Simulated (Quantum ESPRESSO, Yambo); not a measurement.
Related calculations, starting from Si3NiP4 (I-42m).

The structure is tetragonal, space group I-42m (No. 121). The conventional cell has a = 5.160 Å, b = 5.160 Å, c = 10.350 Å, α = 90.00°, β = 90.00°, γ = 90.00°. Si has 4 P at 2.24 Å nearest. Si has 4 P at 2.28 Å nearest. Nearest to Ni lie 4 P at 2.16 Å. Nearest to P lie 1 Ni at 2.16 Å and 3 Si at 2.24 to 2.28 Å. Farther neighbours are not listed.

```
Si Ni P
1.0
    -2.57990    2.57990    5.17500
     2.57990   -2.57990    5.17500
     2.57990    2.57990   -5.17500
Si Ni P
3 1 4
Direct
  0.50000 0.50000 0.00000
  0.25000 0.75000 0.50000
  0.75000 0.25000 0.50000
  0.00000 0.00000 0.00000
  0.63860 0.12420 0.00000
  0.87580 0.87580 0.51440
  0.12420 0.63860 0.00000
  0.36140 0.36140 0.48560
```

The cell and positions come from the Crystallography Open Database and are kept as given unless a step says otherwise.

G0W0 on LDA (4×4×4 mesh, Godby-Needs plasmon pole) with the screening cutoff raised and the other setting held. Program: Yambo 5.3.0.

| run | 1000 × cutoff^(−3/2) (eV^(−3/2)) | G0W0 gap (eV) |
| --- | --- | --- |
| 92 bands, screening to 122.5 eV | 0.7376 | 0.509 |
| 92 bands, screening to 47.6 eV | 3.045 | 0.547 |
| 92 bands, screening to 27.2 eV | 7.049 | 0.616 |

Q: Fit the values against 1000 × cutoff^(−3/2) by a straight line and predict the withheld run, 92 bands, screening to 95.2 eV (1000 × cutoff^(−3/2) = 1.077). How good is the prediction?

Least squares: the means are x = 3.611 and y = 0.557 eV; Σ(x − x̄)(y − ȳ) = 0.3453 and Σ(x − x̄)² = 20.4, so the slope is 0.01693.

G0W0: 0.496 +0.01693 x eV, with an r.m.s. residual of 0.000 eV. It predicts 0.514 eV; the run gave 0.527 eV, a miss of +0.013 eV, 12 % of the range of the series. The form holds roughly.

With all rows in place the slope between neighbours lies between +0.01031 and +0.05236, so the series is no line and its intercept is not to be trusted; the two rows nearest to it give 0.470 eV.

Bands and cutoff are coupled, so one setting never gives the basis limit.

Limits: not at the basis limit; no spin polarisation; d states lean on the start.

Wall times in the study that this comes from, which may hold more runs than are used here (LDA, Si3NiP4, 8 atoms, cutoff 90 Ry), on shared hosts:

| program | run | k-mesh | bands | hardware | wall time |
| --- | --- | --- | --- | --- | --- |
| Quantum ESPRESSO's pw.x | SCF | 6×6×6 | – | 8 MPI ranks of Arm Neoverse V2 | 66 s |
| Quantum ESPRESSO's pw.x | states at fixed density | 4×4×4 | 292 | 8 MPI ranks of Arm Neoverse V2 | 2.1 min |

Each time is that of one step. Some steps read the files of earlier runs, which need not all be listed here.

[Paths, hosts, dates, memory and timing lines, banners, echoed tables and standing remarks are left out of the program output.]

[Logs are printed without paths, hosts, clocks, repeated set-up lines and the standing remarks that a program may print on its own settings, such as how far it seeks lower states.]

[Runs of the session that timed out or met a known fault of the program may be left out.]

[Hosts, paths, dates, database ids (printed as entryN), source tags and the programs' standing remarks are cut or masked in the printed files.]

[This study's Quantum ESPRESSO runs used version 7.5.]
